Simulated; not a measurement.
## H_i (4-fold void) in MgS (F-43m), charge +1

How does the lattice of MgS (F-43m) respond to H_i (4-fold void) at charge +1, and which states lie at the filling edge? The model is a cell of 54 host atoms with 1 H put in.

Program: an electronic-structure code. Level of theory: plane-wave PAW DFT, PBEsol; relaxation and single points of a defect supercell at fixed charge in a uniform background. Results are calculated unless marked as measured.

## Step 1: Set-up

The cell holds 55 atoms: 27 Mg, 27 S and 1 H. Its edges and angles: a = 11.989 Å, b = 11.989 Å, c = 11.989 Å, α = 60.0°, β = 60.0°, γ = 60.0°. It derives from MgS (space group F-43m). Nearest the centre at fractional (0.250, 0.250, 0.917): H55 at 0.00 Å, Mg25 at 2.45 Å, Mg19 at 2.45 Å, Mg7 at 2.45 Å, Mg29 at 2.45 Å, S20 at 2.83 Å, S8 at 2.83 Å, S2 at 2.83 Å. The cell carries charge +1.

Coordinates:

```xyz
55
Lattice="0.0000 8.4773 8.4773 8.4773 0.0000 8.4773 8.4773 8.4773 0.0000" Properties=species:S:1:pos:R:3 pbc="T T T"
Mg    0.0000    0.0000    0.0000
S     1.4129    1.4129    1.4129
Mg    2.8258    2.8258    0.0000
S     4.2386    4.2386    1.4129
Mg    5.6515    5.6515    0.0000
S     7.0644    7.0644    1.4129
Mg    2.8258    0.0000    2.8258
S     4.2386    1.4129    4.2386
Mg    5.6515    2.8258    2.8258
S     7.0644    4.2386    4.2386
Mg    8.4773    5.6515    2.8258
S     9.8902    7.0644    4.2386
Mg    5.6515    0.0000    5.6515
S     7.0644    1.4129    7.0644
Mg    8.4773    2.8258    5.6515
S     9.8902    4.2386    7.0644
Mg   11.3031    5.6515    5.6515
S    12.7159    7.0644    7.0644
Mg    0.0000    2.8258    2.8258
S     1.4129    4.2386    4.2386
Mg    2.8258    5.6515    2.8258
S     4.2386    7.0644    4.2386
Mg    5.6515    8.4773    2.8258
S     7.0644    9.8902    4.2386
Mg    2.8258    2.8258    5.6515
S     4.2386    4.2386    7.0644
Mg    5.6515    5.6515    5.6515
S     7.0644    7.0644    7.0644
Mg    8.4773    8.4773    5.6515
S     9.8902    9.8902    7.0644
Mg    5.6515    2.8258    8.4773
S     7.0644    4.2386    9.8902
Mg    8.4773    5.6515    8.4773
S     9.8902    7.0644    9.8902
Mg   11.3031    8.4773    8.4773
S    12.7159    9.8902    9.8902
Mg    0.0000    5.6515    5.6515
S     1.4129    7.0644    7.0644
Mg    2.8258    8.4773    5.6515
S     4.2386    9.8902    7.0644
Mg    5.6515   11.3031    5.6515
S     7.0644   12.7159    7.0644
Mg    2.8258    5.6515    8.4773
S     4.2386    7.0644    9.8902
Mg    5.6515    8.4773    8.4773
S     7.0644    9.8902    9.8902
Mg    8.4773   11.3031    8.4773
S     9.8902   12.7159    9.8902
Mg    5.6515    5.6515   11.3031
S     7.0644    7.0644   12.7159
Mg    8.4773    8.4773   11.3031
S     9.8902    9.8902   12.7159
Mg   11.3031   11.3031   11.3031
S    12.7159   12.7159   12.7159
H     9.8902    9.8902    4.2386
```

Known beforehand: the electronic dielectric constant, 4.14, and the static one, 6.69, from a response run on this crystal (DFPT, PBEsol) at that run's own cell.

The cell's shortest repeat is 12.0 Å.

## Step 2: Relaxation, PBEsol

Each atom starts 0.03 Å or so off its site in a random direction: a symmetric start keeps its symmetry, and would miss off-centre moves and Jahn–Teller distortions. Forces are taken at the zone centre alone. The cell holds 1 electron fewer than the neutral one, with a uniform background that keeps it neutral on the whole.

qp1.relax_smeared/input.yaml reads:

```yaml
crystal:
  lattice:
    - [0.0, 2.8257662, 2.8257662]
    - [2.8257662, 0.0, 2.8257662]
    - [2.8257662, 2.8257662, 0.0]
  atoms:
    - { symbol: Mg, position: [0.0, 0.0, 0.0] }
    - { symbol: S, position: [0.25, 0.25, 0.25] }
  supercell: [3, 3, 3]
  defects: [{ interstitial: { symbol: H, position: [0.25, 0.25, 0.916667] } }]
total_charge: 1
basis:
  ecutwfc: 700
  xc_grid: 2
hamiltonian:
  xc: pbesol
kpoints:
  mp_grid: { grid: [1, 1, 1] }
scf:
  occupations: { method: fermi_dirac, width: 0.01 }
  max_iter: 80
output:
  forces: true
  charged_corrections: { epsilon: 4.14, static_epsilon: 6.69 }
relax:
  f_tol: 0.01
  max_steps: 80
  random_displacement: { amplitude: 0.03, seed: 7 }
checkpoint:
  write: "../qp1.relax_smeared.run"
  compress: false
  write_wavefunctions: true
  write_every: 100000
```

Command:

```
$ dft run input.yaml --threads 4 --pin off --max-ram 7536MiB --backend cpu --events-out ev --progress --plain --runs-dir out
```

Numbers of over 12 decimals in the logs are rounded to 6 here.

The program printed:

```text
[... repeated set-up lines and file paths are left out, and long positions are rounded to six places ...]
Engine: dft, x86_64-unknown-linux-gnu
Pseudopotentials: kind: paw
Pseudopotential: Mg, paw, valence charge 10, recommended cutoff 420 eV (normal), Mg.paw
Pseudopotential: S, paw, valence charge 6, recommended cutoff 420 eV (normal), S.paw
Pseudopotential: H, paw, valence charge 1, recommended cutoff 420 eV (normal), H.paw
Functional definition: PBEsol
  exchange = pbesol_x
  correlation = pbesol_c
Crystal: 55 atoms, lattice volume = 1218.435 Å³
Basis set: ecut = 700 eV, 51253 PW (Γ), exchange–correlation on 216×216×216 points (8 copies of the dense FFT grid, shifted against one another)
Bands: 271, of which v1, the nominal top of the filled ones, is band 216 counted from 1 (215 counted from 0)
Symmetry: 1 space group operations
k-points: 1
Non-local potential: Mg, projectors of the file, l = 0: 3, l = 1: 2, l = 2: 1
Non-local potential: S, projectors of the file, l = 0: 2, l = 1: 2, l = 2: 2
Non-local potential: H, projectors of the file, l = 0: 2, l = 1: 1
PAW form: soft (Blöchl's): semilocal exchange-correlation on the pseudo side does not see the compensation charge
PAW frozen core: Mg, regenerated for the run's functional, and the local potential with it (the file was generated under x = pbe(κ = 0.804, μ = 0.219515), c = pbe(β = 0.066725))
PAW frozen core: S, regenerated for the run's functional, and the local potential with it (the file was generated under x = pbe(κ = 0.804, μ = 0.219515), c = pbe(β = 0.066725))
PAW one-centre angular grid: Mg, 110 points (default); XC on 64 Gauss nodes
PAW one-centre angular grid: S, 110 points (default); XC on 64 Gauss nodes
PAW one-centre angular grid: H, 110 points (default); XC on 64 Gauss nodes
Initial density: superposition of atomic densities (neutral atoms scaled as one to the charged cell's electrons: chi_scale 0, normalization atom), corrected by the library's trained network
Initial wavefunctions: pseudopotential atomic-orbital guess
Functional: x = pbesol(κ = 0.804, μ = 0.123457), c = pbesol(β = 0.046)
SCF iter   1: F=—  HF=-75609.340922 eV  |F-HF|=—  |Δ(HF+E_count)|=         —  Δρ=1.40e-2  dr2=6.51e0  ethr=1.77e-3  ⟨swp⟩=6.0  Hψ=1008  notcnv=0  defer=21
preconditioner: auto → Resta (q_TF=auto, 2.295 Å⁻¹)  ε∞=3.6  [insulator: Δε(μ)=1.683 eV  Ē_g=9.662 eV  σ=0.010 eV  W_gap=1.00  n_scr=258 (ndim 8)  ℏωp=15.6 eV  f_vac=0.019  D(μ)=0.00/eV (n_scr^D=0)  ε∞_Penn≈3.6]
SCF iter   2: F=—  HF=-75607.711360 eV  |F-HF|=—  |Δ(HF+E_count)|=    1.63e0  Δρ=4.87e-3  dr2=8.03e-1  ethr=1.51e-3  ⟨swp⟩=3.0  Hψ=402  notcnv=0  defer=47
SCF iter   3: F=—  HF=-75607.946307 eV  |F-HF|=—  |Δ(HF+E_count)|=   2.35e-1  Δρ=1.50e-2  dr2=7.33e0  ethr=1.86e-4  ⟨swp⟩=4.0  Hψ=408  notcnv=0  defer=48  recentre
SCF iter   4: F=—  HF=-75607.805511 eV  |F-HF|=—  |Δ(HF+E_count)|=   1.41e-1  Δρ=5.95e-3  dr2=1.30e0  ethr=1.86e-4  ⟨swp⟩=4.0  Hψ=410  notcnv=0  defer=47
SCF iter   5: F=—  HF=-75607.616200 eV  |F-HF|=—  |Δ(HF+E_count)|=   1.89e-1  Δρ=4.10e-3  dr2=6.55e-1  ethr=1.86e-4  ⟨swp⟩=3.0  Hψ=401  notcnv=0  defer=47
SCF iter   6: F=—  HF=-75607.547321 eV  |F-HF|=—  |Δ(HF+E_count)|=   6.89e-2  Δρ=3.41e-3  dr2=4.27e-1  ethr=1.52e-4  ⟨swp⟩=2.0  Hψ=225  notcnv=0  defer=47
SCF iter   7: F=—  HF=-75607.602205 eV  |F-HF|=—  |Δ(HF+E_count)|=   5.49e-2  Δρ=1.29e-2  dr2=5.94e0  ethr=9.88e-5  ⟨swp⟩=3.0  Hψ=405  notcnv=0  defer=48  recentre
SCF iter   8: F=—  HF=-75607.524496 eV  |F-HF|=—  |Δ(HF+E_count)|=   7.77e-2  Δρ=2.93e-3  dr2=3.07e-1  ethr=9.88e-5  ⟨swp⟩=2.0  Hψ=306  notcnv=0  defer=48
SCF iter   9: F=—  HF=-75607.508925 eV  |F-HF|=—  |Δ(HF+E_count)|=   1.56e-2  Δρ=3.99e-4  dr2=6.18e-3  ethr=7.11e-5  ⟨swp⟩=1.0  Hψ=312  notcnv=0  defer=48
SCF iter  10: F=—  HF=-75607.513727 eV  |F-HF|=—  |Δ(HF+E_count)|=   4.80e-3  Δρ=2.23e-3  dr2=1.74e-1  ethr=1.43e-6  ⟨swp⟩=2.0  Hψ=305  notcnv=0  defer=48
SCF iter  11: F=—  HF=-75607.508748 eV  |F-HF|=—  |Δ(HF+E_count)|=   4.98e-3  Δρ=1.83e-4  dr2=1.19e-3  ethr=1.43e-6  ⟨swp⟩=2.0  Hψ=305  notcnv=0  defer=48
SCF iter  12: F=—  HF=-75607.508928 eV  |F-HF|=—  |Δ(HF+E_count)|=   1.80e-4  Δρ=4.41e-4  dr2=6.90e-3  ethr=2.74e-7  ⟨swp⟩=1.0  Hψ=223  notcnv=0  defer=48
SCF iter  13: F=—  HF=-75607.508840 eV  |F-HF|=—  |Δ(HF+E_count)|=   8.81e-5  Δρ=2.24e-4  dr2=1.79e-3  ethr=2.74e-7  ⟨swp⟩=1.0  Hψ=223  notcnv=0  defer=48
SCF iter  14: F=—  HF=-75607.508818 eV  |F-HF|=—  |Δ(HF+E_count)|=   2.20e-5  Δρ=8.46e-5  dr2=2.53e-4  ethr=2.74e-7  ⟨swp⟩=1.0  Hψ=223  notcnv=0  defer=48
SCF iter  15: F=—  HF=-75607.508815 eV  |F-HF|=—  |Δ(HF+E_count)|=   3.54e-6  Δρ=2.52e-5  dr2=2.23e-5  ethr=5.86e-8  ⟨swp⟩=1.0  Hψ=223  notcnv=0  defer=48
SCF iter  16: F=—  HF=-75607.508815 eV  |F-HF|=—  |Δ(HF+E_count)|=   1.43e-7  Δρ=1.91e-5  dr2=1.30e-5  ethr=5.16e-9  ⟨swp⟩=1.0  Hψ=223  notcnv=0  defer=48
SCF iter  17: F=-75607.508814 eV  HF=-75607.508814 eV  |F-HF|=3.14e-7  |Δ(HF+E_count)|=   1.90e-7  Δρ=3.25e-6  dr2=3.72e-7  ethr=5.79e-10  ⟨swp⟩=2.0  Hψ=593  notcnv=0
SCF 1 converged in 17 iterations: F = -75607.508814 eV  dr2 = 3.72e-7
  greatest PAW one-centre occupation: 1.000 electrons in one spin orbital (limit 2), on the Mg atom at site 32 (counted from 0), in its partial waves of l = 0
relax step   1: F+E_penalty+E_count = -75607.50881412 eV  Δ(F+E_penalty+E_count) = +0.000e0 eV  max|allowed force component| = 4.123e-1 eV/Å  Δτ_max = 0.0000 Å  (17 SCF iters, dr2 threshold 2.50e-6 eV, accepted)
[... the SCF cycles and remarks between the steps are left out from here to the last step ...]
relax step   2: F+E_penalty+E_count = -75607.78622790 eV  Δ(F+E_penalty+E_count) = -2.774e-1 eV  max|allowed force component| = 4.725e-1 eV/Å  Δτ_max = 0.1577 Å  (11 SCF iters, dr2 threshold 1.06e-5 eV, accepted)
relax step   3: F+E_penalty+E_count = -75608.02627593 eV  Δ(F+E_penalty+E_count) = -2.400e-1 eV  max|allowed force component| = 9.740e-1 eV/Å  Δτ_max = 0.1951 Å  (6 SCF iters, dr2 threshold 1.40e-5 eV, accepted)
relax step   4: F+E_penalty+E_count = -75608.35544588 eV  Δ(F+E_penalty+E_count) = -3.292e-1 eV  max|allowed force component| = 1.598e0 eV/Å  Δτ_max = 0.1952 Å  (5 SCF iters, dr2 threshold 1.00e-4 eV, accepted)
relax step   5: F+E_penalty+E_count = -75608.66267539 eV  Δ(F+E_penalty+E_count) = -3.072e-1 eV  max|allowed force component| = 1.990e0 eV/Å  Δτ_max = 0.2000 Å  (5 SCF iters, dr2 threshold 1.00e-4 eV, accepted)
relax step   6: F+E_penalty+E_count = -75609.04165119 eV  Δ(F+E_penalty+E_count) = -3.790e-1 eV  max|allowed force component| = 2.307e0 eV/Å  Δτ_max = 0.2000 Å  (4 SCF iters, dr2 threshold 1.00e-4 eV, accepted)
relax step   7: F+E_penalty+E_count = -75609.85940200 eV  Δ(F+E_penalty+E_count) = -8.178e-1 eV  max|allowed force component| = 2.117e0 eV/Å  Δτ_max = 0.1949 Å  (4 SCF iters, dr2 threshold 1.00e-4 eV, accepted)
relax step   8: F+E_penalty+E_count = -75609.99338004 eV  Δ(F+E_penalty+E_count) = -1.340e-1 eV  max|allowed force component| = 4.148e0 eV/Å  Δτ_max = 0.1972 Å  (4 SCF iters, dr2 threshold 1.00e-4 eV, accepted)
relax step   9: F+E_penalty+E_count = -75610.34770934 eV  Δ(F+E_penalty+E_count) = -3.543e-1 eV  max|allowed force component| = 3.991e-1 eV/Å  Δτ_max = 0.1934 Å  (5 SCF iters, dr2 threshold 1.00e-4 eV, accepted)
relax step  10: F+E_penalty+E_count = -75610.39086818 eV  Δ(F+E_penalty+E_count) = -4.316e-2 eV  max|allowed force component| = 4.142e-1 eV/Å  Δτ_max = 0.2000 Å  (5 SCF iters, dr2 threshold 9.96e-6 eV, accepted)
relax step  11: F+E_penalty+E_count = -75610.42238212 eV  Δ(F+E_penalty+E_count) = -3.151e-2 eV  max|allowed force component| = 3.659e-1 eV/Å  Δτ_max = 0.1950 Å  (5 SCF iters, dr2 threshold 1.07e-5 eV, accepted)
relax step  12: F+E_penalty+E_count = -75610.45554787 eV  Δ(F+E_penalty+E_count) = -3.317e-2 eV  max|allowed force component| = 1.845e-1 eV/Å  Δτ_max = 0.2000 Å  (4 SCF iters, dr2 threshold 1.00e-4 eV, accepted)
relax step  13: F+E_penalty+E_count = -75610.47998418 eV  Δ(F+E_penalty+E_count) = -2.444e-2 eV  max|allowed force component| = 4.063e-2 eV/Å  Δτ_max = 0.2000 Å  (5 SCF iters, dr2 threshold 8.65e-6 eV, accepted)
relax step  14: F+E_penalty+E_count = -75610.49046795 eV  Δ(F+E_penalty+E_count) = -1.048e-2 eV  max|allowed force component| = 2.580e-2 eV/Å  Δτ_max = 0.1904 Å  (7 SCF iters, dr2 threshold 1.03e-7 eV, accepted)
relax step  15: F+E_penalty+E_count = -75610.48752827 eV  Δ(F+E_penalty+E_count) = +2.940e-3 eV  max|allowed force component| = 2.162e-1 eV/Å  Δτ_max = 0.1951 Å  (6 SCF iters, rejected (line search))
relax step  16: F+E_penalty+E_count = -75610.49199129 eV  Δ(F+E_penalty+E_count) = -1.523e-3 eV  max|allowed force component| = 8.602e-3 eV/Å  Δτ_max = 0.0766 Å  (6 SCF iters, accepted)
relax step  17: F+E_penalty+E_count = -75610.49190941 eV  Δ(F+E_penalty+E_count) = +8.188e-5 eV  max|allowed force component| = 3.628e-2 eV/Å  Δτ_max = 0.0695 Å  (6 SCF iters, rejected (line search))
relax step  18: F+E_penalty+E_count = -75610.49217314 eV  Δ(F+E_penalty+E_count) = -1.819e-4 eV  max|allowed force component| = 6.860e-3 eV/Å  Δτ_max = 0.0339 Å  (5 SCF iters, accepted)
relax step  19: F+E_penalty+E_count = -75610.49216764 eV  Δ(F+E_penalty+E_count) = +5.500e-6 eV  max|allowed force component| = 1.275e-2 eV/Å  Δτ_max = 0.0234 Å  (5 SCF iters, rejected (line search))
SCF iter   1: F=—  HF=-75610.492204 eV  |F-HF|=—  |Δ(HF+E_count)|=         —  Δρ=1.69e-4  dr2=1.72e-4  ethr=3.82e-7  ⟨swp⟩=6.0  Hψ=801  notcnv=0  defer=28
SCF iter   2: F=—  HF=-75610.492177 eV  |F-HF|=—  |Δ(HF+E_count)|=   2.72e-5  Δρ=9.06e-5  dr2=5.00e-5  ethr=3.99e-8  ⟨swp⟩=2.0  Hψ=340  notcnv=0  defer=30
SCF iter   3: F=—  HF=-75610.492233 eV  |F-HF|=—  |Δ(HF+E_count)|=   5.63e-5  Δρ=7.35e-6  dr2=9.33e-7  ethr=1.16e-8  ⟨swp⟩=2.0  Hψ=397  notcnv=0  defer=30
SCF iter   4: F=—  HF=-75610.492233 eV  |F-HF|=—  |Δ(HF+E_count)|=   2.24e-7  Δρ=2.59e-6  dr2=1.36e-7  ethr=2.31e-11  ⟨swp⟩=5.0  Hψ=897  notcnv=0
SCF iter   5: F=-75610.492233 eV  HF=-75610.492233 eV  |F-HF|=4.37e-10  |Δ(HF+E_count)|=   4.06e-8  Δρ=5.95e-7  dr2=8.18e-9  ethr=2.31e-11  ⟨swp⟩=4.0  Hψ=775  notcnv=0
SCF 20 converged in 5 iterations: F = -75610.492233 eV  dr2 = 8.18e-9
relax step  20: F+E_penalty+E_count = -75610.49223315 eV  Δ(F+E_penalty+E_count) = -6.001e-5 eV  max|allowed force component| = 2.510e-3 eV/Å  Δτ_max = 0.0114 Å  (5 SCF iters, accepted)
NSCF: frozen V_eff on 1 k-points
the band table was solved once a step of the walk had ended and its energy, with any forces and stress, was formed, with the checks that follow a solve (1109 applications of the Hamiltonian). They found nothing against the state; [...]
SCF converged after 5 iterations
Free energy (F): -75610.492233 eV
Harris-Foulkes:  -75610.492233 eV  (|F-HF|=4.37e-10)
Internal energy: -75610.492233 eV  (E = F + TS)
E sigma→0 (E₀):  -75610.492233 eV
Fermi energy:    4.812994 eV
--- Per-component energies (eV) ---
  E_band       = -9935.200335
  E_kinetic    = 4982.890540
  E_local      = -50881.454199  (includes V_loc(G=0)·N_el)
  E_nonlocal   = 3358.670349
  E_hartree    = 18428.058251
  E_xc         = -3395.258686
  E_vxc        = -3396.799802  (∫ρ·V_xc dr)
  E_paw        = -23366.529274  (= ΣΔE_a)
  E_vpaw       = -854.623228  (= ΣTr[D̂ρ^β])
  E_aug_tail   = -0.000018  (compensation charges beyond the density's cutoff)
  E_ewald      = -24740.131110
  E_core_change = 3.261912  (= ΣΔE_core)
  E_smearing   = -0.000000  (= −TS)
  E_closure    = -0.000000  (closes the sum)
  E_deformation_potential = 10.557443  (in the stress; not in F)
  Σ components = -75610.492233   (vs F -75610.492233, Δ=0.00e0)
--- Forces (eV/Å), atoms counted from 1 ---
  atom   1  Mg     0.00024482    -0.00016189    -0.00171951
  atom   2  S      0.00024904     0.00019305    -0.00068410
  [... 4 atoms left out ...]
  atom   7  Mg     0.00231449     0.00020076    -0.00060617
  atom   8  S     -0.00117413    -0.00036727    -0.00008938
  [... 10 atoms left out ...]
  atom  19  Mg     0.00022999     0.00171661     0.00001887
  atom  20  S      0.00005884    -0.00076663     0.00083627
  [... 3 atoms left out ...]
  atom  24  S      0.00111141    -0.00131498    -0.00173680
  atom  25  Mg     0.00090405     0.00072364     0.00017730
  [... 3 atoms left out ...]
  atom  29  Mg    -0.00005060     0.00045045     0.00180683
  atom  30  S     -0.00052104    -0.00004868    -0.00093491
  [... 24 atoms left out ...]
  atom  55  H     -0.00251032     0.00197677     0.00246377
  max |Σ_I F_I| component: 9.03e-6 eV/Å
--- Charged-cell corrections in eV (Makov–Payne, q = +1.000 e, ε = 6.690) ---
  F (periodic)     = -75610.492233  (uncorrected; the corrections below are reported, never added to it)
  E_corr1          = +0.291028  (monopole, q²α_M/2εL)
  F Makov-Payne    = -75610.201205  (F + E_corr1; no measured alignment; for a localised charge, not one spread in a band: unchecked)
  no potential alignment in this run, which stands beside a crystal: run the host's input off dft write-host-input, and read the two finished runs by dft place-levels (neither reads a slab, a wire or a sheet, whose cell leaves a vacuum)
--- Band table (eV) ---
  k-point 0: bands = ["-70.8926", "-70.4436", "-70.4436", "-70.4432", [... 263 left out ...] "10.9461", "10.9795", "10.9796", "10.9893"]
--- Relaxed structure (20 steps of the walk, 17 accepted, 0 SCFs on fresh bases) ---
  F+E_penalty+E_count = -75610.49223315 eV   max|allowed force component| = 2.510e-3 eV/Å
  atoms:
    - { symbol: Mg, position: [-0.001105, -9.222782774906282e-5, 0.003573] }
    - { symbol: S, position: [0.082434, 0.086317, 0.084513] }
    [... 4 atoms left out ...]
    - { symbol: Mg, position: [-0.001105, 0.337201, 0.003568] }
    - { symbol: S, position: [0.083684, 0.418960, 0.085343] }
    [... 10 atoms left out ...]
    - { symbol: Mg, position: [0.329496, -0.005746, 0.021572] }
    - { symbol: S, position: [0.417717, 0.086267, 0.086242] }
    [... 3 atoms left out ...]
    - { symbol: S, position: [0.380687, 0.097510, 0.763879] }
    - { symbol: Mg, position: [0.332583, 0.336533, 0.002899] }
    [... 3 atoms left out ...]
    - { symbol: Mg, position: [0.329450, 0.355190, 0.660653] }
    - { symbol: S, position: [0.417703, 0.419864, 0.752643] }
    [... 24 atoms left out ...]
    - { symbol: H, position: [0.240820, 0.144013, 0.810650] }
```

Elapsed: 1.8 min, on 4 threads of Intel Xeon 6975P-C (Granite Rapids), shared host; peak memory 2.7 GiB; 6.6 min of CPU time.

The steps of the relaxation:

```
step  energy less that of the first step (eV)  largest force component (eV/Å)
   1                                   0.0000                          0.4123
   2                                  -0.2774                          0.4725
   3                                  -0.5175                          0.9740
   4                                  -0.8466                          1.5981
   5                                  -1.1539                          1.9898
   6                                  -1.5328                          2.3071
   7                                  -2.3506                          2.1174
   8                                  -2.4846                          4.1478
   9                                  -2.8389                          0.3991
  10                                  -2.8821                          0.4142
  11                                  -2.9136                          0.3659
  12                                  -2.9467                          0.1845
  13                                  -2.9712                          0.0406
  14                                  -2.9817                          0.0258
  15                                  -2.9787                          0.2162
  16                                  -2.9832                          0.0086
  17                                  -2.9831                          0.0363
  18                                  -2.9834                          0.0069
  19                                  -2.9834                          0.0127
  20                                  -2.9834                          0.0025
```

Relaxation steps 15, 17, 19 were tried and not accepted.

The atoms that moved most (Å, from the sites as typed, ahead of the random displacement, the mean shift of all atoms taken out):

```
atom      dx      dy      dz  length
 H55  -1.800  -0.973  -0.975   2.267
Mg41  -0.224   0.276   0.276   0.450
 S24   0.235  -0.184  -0.184   0.350
Mg19   0.132   0.154  -0.080   0.218
Mg29   0.132  -0.080   0.154   0.218
Mg23  -0.102  -0.080  -0.080   0.153
 S42   0.069   0.026   0.026   0.079
Mg45   0.046   0.008   0.053   0.071
```

The largest force component ends at 0.0025 eV/Å, within the tolerance of 0.01 eV/Å. The energy fell by 2.98 eV, counted from the randomly displaced start.

Neighbours of H55 at the end:

```
atom  distance (Å)
 S24         1.369
Mg19         2.643
Mg23         2.645
Mg29         2.646
  S2         2.770
  S6         2.772
 S12         2.772
 Mg1         3.325
 Mg7         3.325
Mg11         3.327
```

Among the atoms that came to bonding distance: S24–H55 1.37 Å (from 2.83).

(Part 1 of 2 ends here.)

[Logs are printed without paths, hosts, clocks, repeated set-up lines and the standing remarks that a program may print on its own settings, such as how far it seeks lower states.]

[Hosts, paths, dates, database ids (printed as entryN), source tags and the programs' standing remarks are cut or masked in the printed files.]

[A defect's name tells the site on which it was built; relaxed atoms can leave that site.]

[For some hosts the program warned that the k-mesh of the response run may be too coarse for force constants and the static dielectric constant; such warnings are not shown here.]
